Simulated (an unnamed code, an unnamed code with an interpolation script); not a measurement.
Planning a run of the unnamed code on Ge3N4 (Fd-3m). The input:

```yaml
crystal:
  lattice:
    - [0.0, 4.15455, 4.15455]
    - [4.15455, 0.0, 4.15455]
    - [4.15455, 4.15455, 0.0]
  atoms:
    - { symbol: Ge, position: [0.625, 0.625, 0.625] }
    - { symbol: Ge, position: [0.125, 0.625, 0.625] }
    - { symbol: Ge, position: [0.625, 0.625, 0.125] }
    - { symbol: Ge, position: [0.625, 0.125, 0.625] }
    - { symbol: Ge, position: [0.0, 0.0, 0.0] }
    - { symbol: Ge, position: [0.25, 0.25, 0.25] }
    - { symbol: "N", position: [0.3832, 0.3832, 0.3832] }
    - { symbol: "N", position: [0.3996, 0.8668, 0.8668] }
    - { symbol: "N", position: [0.3832, 0.3832, 0.8504] }
    - { symbol: "N", position: [0.8668, 0.3996, 0.8668] }
    - { symbol: "N", position: [0.8504, 0.3832, 0.3832] }
    - { symbol: "N", position: [0.8668, 0.8668, 0.8668] }
    - { symbol: "N", position: [0.3832, 0.8504, 0.3832] }
    - { symbol: "N", position: [0.8668, 0.8668, 0.3996] }
kpoints:
  mp_grid: { grid: [4, 4, 4] }
  band_path:
    path:
      - [[0.0, 0.0, 0.0], [0.5, 0.0, 0.5], [0.625, 0.25, 0.625]]
      - [[0.375, 0.375, 0.75], [0.0, 0.0, 0.0], [0.5, 0.5, 0.5], [0.5, 0.25, 0.75], [0.5, 0.0, 0.5]]
    npoints: 10
hamiltonian:
  xc: lda
  pseudopotentials: { kind: paw_fr, paw: { folder: soft_1 }, xc_functional: pbe }
scf:
  occupations: { method: fermi_dirac, width: 0.02 }
  n_extra_bands: 16
magnetization:
  noncollinear: true
  spin_orbit: true
output:
  eigenvalues: true
  forces: true
  stress: true
```

```sh
dft run input.yaml --threads 3 --pin off --max-ram 92160MiB --backend cuda --events-out ev --progress --plain --runs-dir out --devices 1 --max-vram 13GiB
```

Question: How long will it take on 1 × NVIDIA H100 80GB HBM3 (shared by 6 runs) with 3 threads of AMD EPYC 7R13 (Zen 3), shared host, and how much memory?

It took 15 s; on shared hardware allow 7.7 s to 31 s. Peak host memory was 1.8 GiB. The sizes that set the cost: 2741 plane waves a state, 8 irreducible k points and 9 SCF cycles.

[Paths, hosts, dates, memory and timing lines, banners, echoed tables and standing remarks are left out of the program output.]

[Logs are printed without paths, hosts, clocks, repeated set-up lines and the standing remarks that a program may print on its own settings, such as how far it seeks lower states.]

[Runs of the session that timed out or met a known fault of the program may be left out.]

[Hosts, paths, dates, database ids (printed as entryN), source tags and the programs' standing remarks are cut or masked in the printed files.]
